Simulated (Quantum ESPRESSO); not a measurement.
Below: the vibrational modes at Γ of NaBi, space group P4/mmm.

Computed with Quantum ESPRESSO 7.5: DFT LDA, scalar-relativistic, plane waves, PseudoDojo norm-conserving pseudopotentials. Settings: cutoff 88 Ry, 10×10×6 k-mesh, Marzari-Vanderbilt occupations, smearing width 0.02 Ry, acoustic sum rule “crystal”.

Unit eigenvectors of the mass-weighted matrix after the sum rule; no LO-TO term. Modes at Γ, with each element's share of the kinetic energy:

```tsv
mode	frequency (cm⁻¹)	symmetry	Na %	Bi %
1	0.0	acoustic	10	90
2	0.0	acoustic	10	90
3	0.0	acoustic	10	90
4	108.8	Eu	90	10
5	108.8	Eu	90	10
6	167.6	A2u	90	10
```

Displacements in mode 4 (108.8 cm⁻¹), the largest set to 1:
```
Na1  0.00  1.00  0.00
Bi2  0.00 -0.11  0.00
```

Displacements in mode 6 (167.6 cm⁻¹), the largest set to 1:
```
Na1  0.00  0.00  1.00
Bi2  0.00  0.00 -0.11
```

**Question.** Describe the result.

2 atoms give 6 modes, of which three are translations at zero and 3 are optical. In the optical mode the centre of mass rests, so Na takes the share M(Bi)/(M(Na) + M(Bi)) = 90 % of the kinetic energy. The highest mode in this list at Γ, 167.6 cm⁻¹, is mostly motion of Na (90 % of the kinetic energy).

Wall times in the study that this comes from, which may hold more runs than are used here (LDA, NaBi, 2 atoms, k-mesh 10×10×6, cutoff 88 Ry), on shared hosts:

| program | run | hardware | wall time |
| --- | --- | --- | --- |
| Quantum ESPRESSO's pw.x | SCF | 4 MPI ranks of Arm Neoverse V1 | 21 s |
| Quantum ESPRESSO's ph.x | phonons by linear response | 4 MPI ranks of Arm Neoverse V1 | 6.2 min |
| Quantum ESPRESSO's dynmat.x | zone-centre modes, IR and Raman | 1 thread of Arm Neoverse V1 | 0.45 s |

Each time is that of one step. Some steps read the files of earlier runs, which need not all be listed here.

[Host names and launcher messages were left out of these logs when they were recorded.]

[Logs are printed without paths, hosts, clocks, repeated set-up lines and the standing remarks that a program may print on its own settings, such as how far it seeks lower states.]

[Hosts, paths, dates, database ids (printed as entryN), source tags and the programs' standing remarks are cut or masked in the printed files.]
